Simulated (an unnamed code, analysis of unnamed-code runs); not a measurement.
**The self-interstitial Sc_i (4-fold void) in KSc2F7 (Cmmm) at charge +3**

One charge state (+3) of a self-interstitial in KSc2F7 (Cmmm), run in a cell of 40 host atoms with 1 Sc put in.

Main program and level: unnamed code; plane-wave PAW DFT, PBEsol; relaxation and single points of a defect supercell at fixed charge in a uniform background.

**1. The starting structure**

The cell holds 41 atoms: 4 K, 9 Sc and 28 F. Cell: a = 11.328 Å, b = 7.656 Å, c = 12.425 Å, α = 63.6°, β = 37.2°, γ = 79.2°. It derives from KSc2F7 (space group Cmmm). Nearest the centre at fractional (0.277, 0.632, 0.679): Sc41 at 0.00 Å, F18 at 2.11 Å, K4 at 2.11 Å, F37 at 2.11 Å, F22 at 2.12 Å, Sc12 at 2.59 Å, F30 at 2.71 Å, F40 at 2.72 Å. The cell carries charge +3.

Known beforehand: the electronic dielectric constant, (2.50, 2.40, 2.39), and the static one, (12.71, 9.41, 8.52), computed on the host (DFPT, PBEsol).

The cell's shortest repeat is 7.7 Å.

**2. Geometry, PBEsol**

Each atom starts 0.03 Å or so off its site in a random direction. Forces are taken at the zone centre alone. The cell holds 3 electrons fewer than the neutral one, with a uniform background that keeps it neutral on the whole.

The input, qp3.relax_smeared/input.yaml:

```yaml
crystal:
  lattice:
    - [0.0, 10.58458356, 4.03487122]
    - [6.50699791, 0.0, 4.03487122]
    - [6.50699791, 10.58458356, 0.0]
  atoms:
    - { symbol: K, position: [0.0, 0.0, 0.0] }
    - { symbol: K, position: [0.0, 0.0, 0.5] }
    - { symbol: K, position: [0.5, 0.5, 0.0] }
    - { symbol: K, position: [0.5, 0.5, 0.5] }
    - { symbol: Sc, position: [0.09653244, 0.40346756, 0.09653244] }
    - { symbol: Sc, position: [0.09653244, 0.40346756, 0.59653244] }
    - { symbol: Sc, position: [0.59653244, 0.90346756, 0.09653244] }
    - { symbol: Sc, position: [0.59653244, 0.90346756, 0.59653244] }
    - { symbol: Sc, position: [0.40346756, 0.09653244, 0.40346756] }
    - { symbol: Sc, position: [0.40346756, 0.09653244, 0.90346756] }
    - { symbol: Sc, position: [0.90346756, 0.59653244, 0.40346756] }
    - { symbol: Sc, position: [0.90346756, 0.59653244, 0.90346756] }
    - { symbol: F, position: [0.35112575, 0.64887425, 0.35112575] }
    - { symbol: F, position: [0.35112575, 0.64887425, 0.85112575] }
    - { symbol: F, position: [0.85112575, 0.14887425, 0.35112575] }
    - { symbol: F, position: [0.85112575, 0.14887425, 0.85112575] }
    - { symbol: F, position: [0.14887425, 0.85112575, 0.14887425] }
    - { symbol: F, position: [0.14887425, 0.85112575, 0.64887425] }
    - { symbol: F, position: [0.64887425, 0.35112575, 0.14887425] }
    - { symbol: F, position: [0.64887425, 0.35112575, 0.64887425] }
    - { symbol: F, position: [0.08313868, 0.41686132, 0.27213978] }
    - { symbol: F, position: [0.08313868, 0.41686132, 0.77213978] }
    - { symbol: F, position: [0.58313868, 0.91686132, 0.27213978] }
    - { symbol: F, position: [0.58313868, 0.91686132, 0.77213978] }
    - { symbol: F, position: [0.41686132, 0.08313868, 0.22786022] }
    - { symbol: F, position: [0.41686132, 0.08313868, 0.72786022] }
    - { symbol: F, position: [0.91686132, 0.58313868, 0.22786022] }
    - { symbol: F, position: [0.91686132, 0.58313868, 0.72786022] }
    - { symbol: F, position: [0.22786022, 0.27213978, 0.41686132] }
    - { symbol: F, position: [0.22786022, 0.27213978, 0.91686132] }
    - { symbol: F, position: [0.72786022, 0.77213978, 0.41686132] }
    - { symbol: F, position: [0.72786022, 0.77213978, 0.91686132] }
    - { symbol: F, position: [0.27213978, 0.22786022, 0.08313868] }
    - { symbol: F, position: [0.27213978, 0.22786022, 0.58313868] }
    - { symbol: F, position: [0.77213978, 0.72786022, 0.08313868] }
    - { symbol: F, position: [0.77213978, 0.72786022, 0.58313868] }
    - { symbol: F, position: [0.0, 0.5, 0.0] }
    - { symbol: F, position: [0.0, 0.5, 0.5] }
    - { symbol: F, position: [0.5, 0.0, 0.0] }
    - { symbol: F, position: [0.5, 0.0, 0.5] }
  supercell: [1, 1, 1]
  defects:
    - { interstitial: { symbol: Sc, position: [0.277066, 0.632342, 0.678662] } }
total_charge: 3
basis:
  ecutwfc: 420
  xc_grid: 2
hamiltonian:
  xc: pbesol
kpoints:
  mp_grid: { grid: [1, 1, 1] }
scf:
  occupations: { method: fermi_dirac, width: 0.01 }
  max_iter: 80
output:
  forces: true
  charged_corrections: { epsilon: [2.5, 2.4, 2.39], static_epsilon: [12.71, 9.41, 8.52] }
relax:
  f_tol: 0.01
  max_steps: 80
  random_displacement: { amplitude: 0.03, seed: 5287 }
checkpoint:
  write: "../qp3.relax_smeared.run"
  compress: false
  write_wavefunctions: true
  write_every: 100000
```

Command:

```
$ dft run input.yaml --threads 4 --pin off --max-ram 7536MiB --backend cpu --events-out ev --progress --plain --runs-dir out
```

Numbers of over 12 decimals in the logs are rounded to 6 here.

Log:

```text
[... repeated set-up lines and file paths are left out, and long positions are rounded to six places ...]
Engine: dft, x86_64-unknown-linux-gnu
Pseudopotentials: kind: paw
Pseudopotential: K, paw, valence charge 9, recommended cutoff 420 eV (normal), K.paw
Pseudopotential: Sc, paw, valence charge 11, recommended cutoff 420 eV (normal), Sc.paw
Pseudopotential: F, paw, valence charge 7, recommended cutoff 420 eV (normal), F.paw
Functional definition: PBEsol
  exchange = pbesol_x
  correlation = pbesol_c
Crystal: 41 atoms, lattice volume = 555.794 Å³
Basis set: ecut = 420 eV, 10867 PW (Γ), exchange–correlation on 160×108×180 points (8 copies of the dense FFT grid, shifted against one another)
Bands: 205, of which v1, the nominal top of the filled ones, is band 164 counted from 1 (163 counted from 0)
Symmetry: 1 space group operations
k-points: 1
Non-local potential: K, projectors of the file, l = 0: 3, l = 1: 2, l = 2: 2
Non-local potential: Sc, projectors of the file, l = 0: 3, l = 1: 2, l = 2: 3, l = 3: 1
Non-local potential: F, projectors of the file, l = 0: 2, l = 1: 2, l = 2: 1
PAW form: soft (Blöchl's): semilocal exchange-correlation on the pseudo side does not see the compensation charge
PAW frozen core: K, regenerated for the run's functional, and the local potential with it (the file was generated under x = pbe(κ = 0.804, μ = 0.219515), c = pbe(β = 0.066725))
PAW frozen core: Sc, regenerated for the run's functional, and the local potential with it (the file was generated under x = pbe(κ = 0.804, μ = 0.219515), c = pbe(β = 0.066725))
PAW frozen core: F, regenerated for the run's functional, and the local potential with it (the file was generated under x = pbe(κ = 0.804, μ = 0.219515), c = pbe(β = 0.066725))
PAW one-centre angular grid: K, 110 points (default); XC on 64 Gauss nodes
PAW one-centre angular grid: Sc, 590 points (default); XC on 64 Gauss nodes
PAW one-centre angular grid: F, 110 points (default); XC on 64 Gauss nodes
Initial density: superposition of atomic densities (neutral atoms scaled as one to the charged cell's electrons: chi_scale 0, normalization atom), corrected by the library's trained network
Initial wavefunctions: pseudopotential atomic-orbital guess
Functional: x = pbesol(κ = 0.804, μ = 0.123457), c = pbesol(β = 0.046)
SCF iter   1: F=—  HF=-47567.993979 eV  |F-HF|=—  |Δ(HF+E_count)|=         —  Δρ=2.56e-2  dr2=8.61e0  ethr=1.77e-3  ⟨swp⟩=6.0  Hψ=832  notcnv=0
preconditioner: auto → Resta (q_TF=auto, 2.499 Å⁻¹)  ε∞=3.6  [insulator: Δε(μ)=3.615 eV  Ē_g=17.180 eV  σ=0.010 eV  W_gap=1.00  n_scr=134 (ndim 8)  ℏωp=27.7 eV  f_vac=0.136  D(μ)=0.00/eV (n_scr^D=0)  ε∞_Penn≈3.6]
SCF iter   2: F=—  HF=-47565.578060 eV  |F-HF|=—  |Δ(HF+E_count)|=    2.42e0  Δρ=1.21e-2  dr2=1.92e0  ethr=1.77e-3  ⟨swp⟩=3.0  Hψ=410  notcnv=0  defer=36
SCF iter   3: F=—  HF=-47565.649836 eV  |F-HF|=—  |Δ(HF+E_count)|=   7.18e-2  Δρ=5.53e-2  dr2=3.03e1  ethr=5.85e-4  ⟨swp⟩=3.0  Hψ=399  notcnv=0  defer=36  recentre
SCF iter   4: F=—  HF=-47565.458395 eV  |F-HF|=—  |Δ(HF+E_count)|=   1.91e-1  Δρ=1.26e-2  dr2=1.79e0  ethr=5.85e-4  ⟨swp⟩=3.0  Hψ=409  notcnv=0  defer=36
SCF iter   5: F=—  HF=-47565.196342 eV  |F-HF|=—  |Δ(HF+E_count)|=   2.62e-1  Δρ=8.85e-3  dr2=8.81e-1  ethr=5.44e-4  ⟨swp⟩=2.0  Hψ=241  notcnv=0  defer=36
SCF iter   6: F=—  HF=-47565.069440 eV  |F-HF|=—  |Δ(HF+E_count)|=   1.27e-1  Δρ=6.37e-3  dr2=4.04e-1  ethr=2.69e-4  ⟨swp⟩=2.0  Hψ=174  notcnv=0  defer=36
SCF iter   7: F=—  HF=-47565.013510 eV  |F-HF|=—  |Δ(HF+E_count)|=   5.59e-2  Δρ=3.75e-3  dr2=1.46e-1  ethr=1.23e-4  ⟨swp⟩=2.0  Hψ=241  notcnv=0  defer=36
SCF iter   8: F=—  HF=-47565.000615 eV  |F-HF|=—  |Δ(HF+E_count)|=   1.29e-2  Δρ=2.45e-3  dr2=5.65e-2  ethr=4.46e-5  ⟨swp⟩=2.0  Hψ=176  notcnv=0  defer=36
SCF iter   9: F=—  HF=-47565.010694 eV  |F-HF|=—  |Δ(HF+E_count)|=   1.01e-2  Δρ=3.87e-3  dr2=1.46e-1  ethr=1.72e-5  ⟨swp⟩=2.0  Hψ=276  notcnv=0  defer=36  recentre
SCF iter  10: F=—  HF=-47564.999375 eV  |F-HF|=—  |Δ(HF+E_count)|=   1.13e-2  Δρ=1.39e-3  dr2=2.30e-2  ethr=1.72e-5  ⟨swp⟩=2.0  Hψ=273  notcnv=0  defer=36
SCF iter  11: F=—  HF=-47564.998823 eV  |F-HF|=—  |Δ(HF+E_count)|=   5.52e-4  Δρ=9.52e-4  dr2=9.01e-3  ethr=7.03e-6  ⟨swp⟩=2.0  Hψ=240  notcnv=0  defer=36
SCF iter  12: F=—  HF=-47564.998641 eV  |F-HF|=—  |Δ(HF+E_count)|=   1.82e-4  Δρ=2.09e-4  dr2=4.73e-4  ethr=2.75e-6  ⟨swp⟩=1.0  Hψ=169  notcnv=0  defer=36
SCF iter  13: F=—  HF=-47564.998917 eV  |F-HF|=—  |Δ(HF+E_count)|=   2.76e-4  Δρ=6.18e-5  dr2=1.87e-5  ethr=1.44e-7  ⟨swp⟩=1.0  Hψ=169  notcnv=0  defer=36
SCF iter  14: F=—  HF=-47564.998917 eV  |F-HF|=—  |Δ(HF+E_count)|=   8.04e-7  Δρ=5.05e-5  dr2=1.42e-5  ethr=5.72e-9  ⟨swp⟩=2.0  Hψ=268  notcnv=0  defer=36
SCF iter  15: F=—  HF=-47564.998917 eV  |F-HF|=—  |Δ(HF+E_count)|=   4.22e-7  Δρ=4.42e-5  dr2=1.77e-5  ethr=4.32e-9  ⟨swp⟩=2.0  Hψ=268  notcnv=0  defer=36
SCF iter  16: F=—  HF=-47564.998917 eV  |F-HF|=—  |Δ(HF+E_count)|=   4.82e-8  Δρ=3.87e-5  dr2=1.66e-5  ethr=4.32e-9  ⟨swp⟩=1.0  Hψ=169  notcnv=0  defer=36
SCF iter  17: F=-47564.998917 eV  HF=-47564.998917 eV  |F-HF|=1.75e-7  |Δ(HF+E_count)|=   2.27e-7  Δρ=5.21e-6  dr2=2.34e-7  ethr=7.62e-10  ⟨swp⟩=2.0  Hψ=533  notcnv=0
SCF 1 converged in 17 iterations: F = -47564.998917 eV  dr2 = 2.34e-7
  greatest PAW one-centre occupation: 0.998 electrons in one spin orbital (limit 2), on the Sc atom at site 7 (counted from 0), in its partial waves of l = 0
relax step   1: F+E_penalty+E_count = -47564.99891659 eV  Δ(F+E_penalty+E_count) = +0.000e0 eV  max|allowed force component| = 7.099e0 eV/Å  Δτ_max = 0.0000 Å  (17 SCF iters, dr2 threshold 2.50e-6 eV, accepted)
[... the SCF cycles and remarks between the steps are left out from here to the last step ...]
relax step   2: F+E_penalty+E_count = -47569.44489799 eV  Δ(F+E_penalty+E_count) = -4.446e0 eV  max|allowed force component| = 3.841e0 eV/Å  Δτ_max = 0.1946 Å  (7 SCF iters, dr2 threshold 1.00e-4 eV, accepted)
relax step   3: F+E_penalty+E_count = -47572.62511183 eV  Δ(F+E_penalty+E_count) = -3.180e0 eV  max|allowed force component| = 1.972e0 eV/Å  Δτ_max = 0.1947 Å  (7 SCF iters, dr2 threshold 1.00e-4 eV, accepted)
relax step   4: F+E_penalty+E_count = -47573.82454494 eV  Δ(F+E_penalty+E_count) = -1.199e0 eV  max|allowed force component| = 1.428e0 eV/Å  Δτ_max = 0.2000 Å  (7 SCF iters, dr2 threshold 1.00e-4 eV, accepted)
relax step   5: F+E_penalty+E_count = -47574.56669077 eV  Δ(F+E_penalty+E_count) = -7.421e-1 eV  max|allowed force component| = 6.760e-1 eV/Å  Δτ_max = 0.1947 Å  (7 SCF iters, dr2 threshold 1.00e-4 eV, accepted)
relax step   6: F+E_penalty+E_count = -47574.96572718 eV  Δ(F+E_penalty+E_count) = -3.990e-1 eV  max|allowed force component| = 3.654e-1 eV/Å  Δτ_max = 0.2000 Å  (7 SCF iters, dr2 threshold 1.00e-4 eV, accepted)
relax step   7: F+E_penalty+E_count = -47575.06577940 eV  Δ(F+E_penalty+E_count) = -1.001e-1 eV  max|allowed force component| = 2.273e-1 eV/Å  Δτ_max = 0.2000 Å  (7 SCF iters, dr2 threshold 2.99e-5 eV, accepted)
relax step   8: F+E_penalty+E_count = -47575.11296590 eV  Δ(F+E_penalty+E_count) = -4.719e-2 eV  max|allowed force component| = 5.928e-2 eV/Å  Δτ_max = 0.1689 Å  (7 SCF iters, dr2 threshold 1.51e-5 eV, accepted)
relax step   9: F+E_penalty+E_count = -47575.11720477 eV  Δ(F+E_penalty+E_count) = -4.239e-3 eV  max|allowed force component| = 1.116e-2 eV/Å  Δτ_max = 0.0410 Å  (7 SCF iters, dr2 threshold 2.39e-7 eV, accepted)
relax step  10: F+E_penalty+E_count = -47575.11786817 eV  Δ(F+E_penalty+E_count) = -6.634e-4 eV  max|allowed force component| = 1.131e-2 eV/Å  Δτ_max = 0.0217 Å  (7 SCF iters, accepted)
relax step  11: F+E_penalty+E_count = -47575.11785676 eV  Δ(F+E_penalty+E_count) = +1.141e-5 eV  max|allowed force component| = 3.110e-2 eV/Å  Δτ_max = 0.0160 Å  (6 SCF iters, rejected (line search))
SCF iter   1: F=—  HF=-47575.118288 eV  |F-HF|=—  |Δ(HF+E_count)|=         —  Δρ=5.88e-4  dr2=1.69e-3  ethr=5.71e-6  ⟨swp⟩=5.0  Hψ=433  notcnv=0  defer=37
SCF iter   2: F=—  HF=-47575.117836 eV  |F-HF|=—  |Δ(HF+E_count)|=   4.51e-4  Δρ=2.63e-4  dr2=3.22e-4  ethr=5.17e-7  ⟨swp⟩=2.0  Hψ=247  notcnv=0  defer=37
SCF iter   3: F=—  HF=-47575.117776 eV  |F-HF|=—  |Δ(HF+E_count)|=   6.05e-5  Δρ=6.67e-5  dr2=2.04e-5  ethr=9.83e-8  ⟨swp⟩=2.0  Hψ=245  notcnv=0  defer=37
SCF iter   4: F=—  HF=-47575.118072 eV  |F-HF|=—  |Δ(HF+E_count)|=   2.96e-4  Δρ=4.72e-5  dr2=8.21e-6  ethr=6.21e-9  ⟨swp⟩=2.0  Hψ=307  notcnv=0  defer=37
SCF iter   5: F=—  HF=-47575.118071 eV  |F-HF|=—  |Δ(HF+E_count)|=   1.39e-6  Δρ=9.38e-6  dr2=3.60e-7  ethr=2.50e-9  ⟨swp⟩=2.0  Hψ=292  notcnv=0  defer=37
SCF iter   6: F=-47575.118071 eV  HF=-47575.118071 eV  |F-HF|=2.58e-8  |Δ(HF+E_count)|=   4.40e-7  Δρ=2.36e-6  dr2=2.75e-8  ethr=3.05e-11  ⟨swp⟩=4.0  Hψ=619  notcnv=0
SCF 12 converged in 6 iterations: F = -47575.118071 eV  dr2 = 2.75e-8
relax step  12: F+E_penalty+E_count = -47575.11807108 eV  Δ(F+E_penalty+E_count) = -2.029e-4 eV  max|allowed force component| = 2.793e-3 eV/Å  Δτ_max = 0.0080 Å  (6 SCF iters, accepted)
NSCF: frozen V_eff on 1 k-points
the band table was solved once a step of the walk had ended and its energy, with any forces and stress, was formed, with the checks that follow a solve (793 applications of the Hamiltonian). They found nothing against the state; [...]
SCF converged after 6 iterations
Free energy (F): -47575.118071 eV
Harris-Foulkes:  -47575.118071 eV  (|F-HF|=2.58e-8)
Internal energy: -47575.118071 eV  (E = F + TS)
E sigma→0 (E₀):  -47575.118071 eV
Fermi energy:    5.526381 eV
--- Per-component energies (eV) ---
  E_band       = -3087.293897
  E_kinetic    = 9124.189682
  E_local      = -29101.483673  (includes V_loc(G=0)·N_el)
  E_nonlocal   = 2811.842683
  E_hartree    = 10846.272385
  E_xc         = -3661.613363
  E_vxc        = -4646.058436  (∫ρ·V_xc dr)
  E_paw        = -16834.857262  (= ΣΔE_a)
  E_vpaw       = -2968.384673  (= ΣTr[D̂ρ^β])
  E_aug_tail   = 0.057200  (compensation charges beyond the density's cutoff)
  E_ewald      = -20762.306883
  E_core_change = 2.781160  (= ΣΔE_core)
  E_smearing   = -0.000000  (= −TS)
  E_closure    = 0.000000  (closes the sum)
  E_deformation_potential = 42.395390  (in the stress; not in F)
  Σ components = -47575.118071   (vs F -47575.118071, Δ=0.00e0)
--- Forces (eV/Å), atoms counted from 1 ---
  atom   1  K      0.00087847     0.00052894     0.00001371
  atom   2  K     -0.00081286     0.00224905     0.00001919
  [... 1 atom left out ...]
  atom   4  K     -0.00034199     0.00009344     0.00017851
  [... 7 atoms left out ...]
  atom  12  Sc     0.00010851    -0.00060305     0.00100290
  [... 1 atom left out ...]
  atom  14  F     -0.00051501     0.00122395    -0.00012577
  [... 3 atoms left out ...]
  atom  18  F     -0.00044230    -0.00155966    -0.00014737
  [... 3 atoms left out ...]
  atom  22  F     -0.00083178    -0.00011036     0.00062273
  atom  23  F     -0.00063500     0.00075318    -0.00131304
  [... 6 atoms left out ...]
  atom  30  F     -0.00066694    -0.00076007     0.00133351
  [... 6 atoms left out ...]
  atom  37  F     -0.00011820    -0.00062243     0.00184144
  [... 2 atoms left out ...]
  atom  40  F      0.00002855    -0.00018908    -0.00220538
  atom  41  Sc     0.00087415     0.00083529     0.00104893
  max |Σ_I F_I| component: 1.01e-4 eV/Å
--- Charged-cell corrections in eV (Makov–Payne, q = +3.000 e, ε = [12.710, 9.410, 8.520]) ---
  F (periodic)     = -47575.118071  (uncorrected; the corrections below are reported, never added to it)
  E_corr1          = +2.079983  (monopole, q²α_M/2ε̄L, of the cell on which ε is isotropic)
  F Makov-Payne    = -47573.038089  (F + E_corr1; no measured alignment; for a localised charge, not one spread in a band: unchecked)
  no potential alignment in this run, which stands beside a crystal: run the host's input off dft write-host-input, and read the two finished runs by dft place-levels (neither reads a slab, a wire or a sheet, whose cell leaves a vacuum)
--- Band table (eV) ---
  k-point 0: bands = ["-43.8263", "-43.4492", "-43.4482", "-43.4453", [... 197 left out ...] "10.9580", "10.9589", "11.0469", "11.3755"]
--- Relaxed structure (12 steps of the walk, 11 accepted, 0 SCFs on fresh bases) ---
  F+E_penalty+E_count = -47575.11807108 eV   max|allowed force component| = 2.793e-3 eV/Å
  atoms:
    - { symbol: K, position: [0.016674, -0.019559, -0.017884] }
    - { symbol: K, position: [0.005424, -0.008178, 0.495879] }
    [... 1 atom left out ...]
    - { symbol: K, position: [0.578168, 0.418908, 0.420632] }
    [... 7 atoms left out ...]
    - { symbol: Sc, position: [0.887616, 0.600691, 0.911097] }
    [... 1 atom left out ...]
    - { symbol: F, position: [0.322556, 0.674700, 0.854598] }
    [... 3 atoms left out ...]
    - { symbol: F, position: [0.144219, 0.853044, 0.676285] }
    [... 3 atoms left out ...]
    - { symbol: F, position: [0.154055, 0.496612, 0.716555] }
    - { symbol: F, position: [0.500623, 0.843220, 0.369920] }
    [... 6 atoms left out ...]
    - { symbol: F, position: [0.282256, 0.368307, 0.844869] }
    [... 6 atoms left out ...]
    - { symbol: F, position: [0.027752, 0.555024, -0.028913] }
    [... 2 atoms left out ...]
    - { symbol: F, position: [0.442336, -0.030478, 0.556495] }
    - { symbol: Sc, position: [0.333899, 0.663333, 0.664950] }
```

It took 22 s on 4 threads of Intel Xeon Platinum 8488C (Sapphire Rapids), shared host; peak memory 0.98 GiB; 78 s of CPU time.

Relaxation path:

```
step  energy less that of the first step (eV)  largest force component (eV/Å)
   1                                   0.0000                          7.0990
   2                                  -4.4460                          3.8406
   3                                  -7.6262                          1.9719
   4                                  -8.8256                          1.4281
   5                                  -9.5678                          0.6760
   6                                  -9.9668                          0.3654
   7                                 -10.0669                          0.2273
   8                                 -10.1140                          0.0593
   9                                 -10.1183                          0.0112
  10                                 -10.1190                          0.0113
  11                                 -10.1189                          0.0311
  12                                 -10.1192                          0.0028
```

Relaxation step 11 was tried and not accepted.

The atoms that moved most (Å, from the sites as typed, ahead of the random displacement, the mean shift of all atoms taken out):

```csv
atom,dx,dy,dz,length
K4,-1.048,-0.012,-0.009,1.048
F31,0.153,-0.185,-0.628,0.672
F23,0.153,0.163,-0.628,0.666
F30,0.153,-0.185,0.610,0.656
F22,0.153,0.163,0.610,0.650
Sc41,0.108,0.457,0.357,0.590
F15,-0.007,-0.474,-0.009,0.474
F19,-0.008,0.451,-0.009,0.451
```

The largest force component ends at 0.0028 eV/Å, within the tolerance of 0.01 eV/Å. The energy fell by 10.12 eV, counted from the randomly displaced start.

Neighbours of Sc41 at the end:

```csv
atom,distance (Å)
F22,2.088
F30,2.088
F31,2.088
F23,2.088
F37,2.110
F40,2.111
F14,2.296
F18,2.297
```

[end of part 1 of 2]

[Logs are printed without paths, hosts, clocks, repeated set-up lines and the standing remarks that a program may print on its own settings, such as how far it seeks lower states.]

[Hosts, paths, dates, database ids (printed as entryN), source tags and the programs' standing remarks are cut or masked in the printed files.]

[A defect's name tells the site on which it was built; relaxed atoms can leave that site.]

[For some hosts the program warned that the k-mesh of the response run may be too coarse for force constants and the static dielectric constant; such warnings are not shown here.]
